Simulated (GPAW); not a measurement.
An input for GPAW 26.7.0 (K2S (Fm-3m)):

```python
import json
import numpy as np
from gpaw.mpi import world
from gpaw import GPAW

path = [[0.000000, 0.000000, 0.000000],
    [0.062500, 0.000000, 0.062500],
    [0.125000, 0.000000, 0.125000],
    [0.187500, 0.000000, 0.187500],
    [0.250000, 0.000000, 0.250000],
    [0.312500, 0.000000, 0.312500],
    [0.375000, 0.000000, 0.375000],
    [0.437500, 0.000000, 0.437500],
    [0.500000, 0.000000, 0.500000],
    [0.515625, 0.031250, 0.515625],
    [0.531250, 0.062500, 0.531250],
    [0.546875, 0.093750, 0.546875],
    [0.562500, 0.125000, 0.562500],
    [0.578125, 0.156250, 0.578125],
    [0.593750, 0.187500, 0.593750],
    [0.609375, 0.218750, 0.609375],
    [0.625000, 0.250000, 0.625000],
    [0.375000, 0.375000, 0.750000],
    [0.328125, 0.328125, 0.656250],
    [0.281250, 0.281250, 0.562500],
    [0.234375, 0.234375, 0.468750],
    [0.187500, 0.187500, 0.375000],
    [0.140625, 0.140625, 0.281250],
    [0.093750, 0.093750, 0.187500],
    [0.046875, 0.046875, 0.093750],
    [0.000000, 0.000000, 0.000000],
    [0.062500, 0.062500, 0.062500],
    [0.125000, 0.125000, 0.125000],
    [0.187500, 0.187500, 0.187500],
    [0.250000, 0.250000, 0.250000],
    [0.312500, 0.312500, 0.312500],
    [0.375000, 0.375000, 0.375000],
    [0.437500, 0.437500, 0.437500],
    [0.500000, 0.500000, 0.500000],
    [0.500000, 0.468750, 0.531250],
    [0.500000, 0.437500, 0.562500],
    [0.500000, 0.406250, 0.593750],
    [0.500000, 0.375000, 0.625000],
    [0.500000, 0.343750, 0.656250],
    [0.500000, 0.312500, 0.687500],
    [0.500000, 0.281250, 0.718750],
    [0.500000, 0.250000, 0.750000],
    [0.500000, 0.218750, 0.718750],
    [0.500000, 0.187500, 0.687500],
    [0.500000, 0.156250, 0.656250],
    [0.500000, 0.125000, 0.625000],
    [0.500000, 0.093750, 0.593750],
    [0.500000, 0.062500, 0.562500],
    [0.500000, 0.031250, 0.531250],
    [0.500000, 0.000000, 0.500000]]
calc = GPAW('gs.gpw').fixed_density(kpts=path,
    symmetry='off',
    nbands=22,
    convergence={'bands': 18},
    txt='bands.txt')
res = {}
kpts = calc.get_ibz_k_points()
res['kpts'] = kpts
res['eigenvalues'] = [calc.get_eigenvalues(kpt=k) for k in range(len(kpts))]
res['n_electrons'] = calc.get_number_of_electrons()

if world.rank == 0:
    with open('result.json', 'w') as f:
        json.dump(res, f, default=lambda x: x.tolist())
```

```sh
mpirun -n 4 gpaw python run.py
```

How long will it take on 4 MPI ranks of Arm Neoverse V1, shared host, and how much memory?

It took 35 s; on shared hardware allow 17 s to 69 s. Peak host memory was 0.74 GiB.

[Paths, hosts, dates, memory and timing lines, banners, echoed tables and standing remarks are left out of the program output.]

[Logs are printed without paths, hosts, clocks, repeated set-up lines and the standing remarks that a program may print on its own settings, such as how far it seeks lower states.]

[Runs of the session that timed out or met a known fault of the program may be left out.]

[Hosts, paths, dates, database ids (printed as entryN), source tags and the programs' standing remarks are cut or masked in the printed files.]
